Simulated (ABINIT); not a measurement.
TlCl (Pm-3m), treated twice.

The database entry behind the starting cell differs from later determinations by our own check (0.1 to 0.3 % short, probably kX units), so it need not match the best structure at ambient conditions.

The structure is cubic, space group Pm-3m (No. 221). The conventional cell has a = 3.834 Å, b = 3.834 Å, c = 3.834 Å, α = 90.00°, β = 90.00°, γ = 90.00°. Nearest to Tl lie 8 Cl at 3.32 Å. Nearest to Cl lie 8 Tl at 3.32 Å. Farther neighbours and most contacts between anions are not listed.

```
Tl Cl
1.0
     3.83400    0.00000    0.00000
     0.00000    3.83400    0.00000
     0.00000    0.00000    3.83400
Tl Cl
1 1
Direct
  0.00000 0.00000 0.00000
  0.50000 0.50000 0.50000
```

The cell and positions come from the Crystallography Open Database and are kept as given unless a step says otherwise. Spin-orbit coupling is left out unless a run names it.

The first (ABINIT, G0W0 on PBE, norm-conserving files, 4×4×4 mesh, 82 bands, screening to 130.6 eV, Godby-Needs plasmon pole) moved the gap on the mesh from 2.08 eV to 3.22 eV.

Question: What gap does the second give (ABINIT, evGW0 on PBE, norm-conserving files, 4×4×4 mesh, 82 bands, screening to 130.6 eV, Godby-Needs plasmon pole, carried to self-consistency)?

3.39 eV, that is +0.17 eV from the first. Updating the levels in G widens the gap a little.

The 4×4×4 mesh is coarse for this cell, which bears on the long-range parts of exchange and screening.

Where an edge is built on 6p states of lead, bismuth or thallium, scalar-relativistic gaps usually stand too wide, by a few tenths to over one eV.

Wall times in the study that this comes from, which may hold more runs than are used here (ABINIT, PBE, TlCl, 2 atoms, cutoff 34 Ha), all on 8 MPI ranks of Arm Neoverse V2, shared host:

| run | k-mesh | bands | screening cutoff | frequencies | runs | wall time |
| --- | --- | --- | --- | --- | --- | --- |
| SCF | 6×6×6 | – | – | – | 1 | 7.8 s |
| states at fixed density | 4×4×4 | 90 | – | – | 1 | 14 s |
| screening | 4×4×4 | 82 | 4.8 Ha | plasmon pole | 1 | 10 s |
| G0W0 self-energy | 4×4×4 | 82 | 4.8 Ha | plasmon pole | 1 | 4.8 s |
| evGW0 self-energy, one cycle | 4×4×4 | 82 | 4.8 Ha | plasmon pole | 3 | 38 s each |

Each time is that of one step. Some steps read the files of earlier runs, which need not all be listed here.

[Paths, hosts, dates, memory and timing lines, banners, echoed tables and standing remarks are left out of the program output.]

[Logs are printed without paths, hosts, clocks, repeated set-up lines and the standing remarks that a program may print on its own settings, such as how far it seeks lower states.]

[Runs of the session that timed out or met a known fault of the program may be left out.]

[Hosts, paths, dates, database ids (printed as entryN), source tags and the programs' standing remarks are cut or masked in the printed files.]

[G0W0 gaps are taken among the corrected bands and points alone; a level outside them can change the order at an edge.]

[Where the unnamed code stands beside ABINIT at settings called matched, ABINIT's density can come from a denser mesh and the files from another edition; pairs whose starting gaps differed by over 0.03 eV were left out, so agreement reads better than it is.]
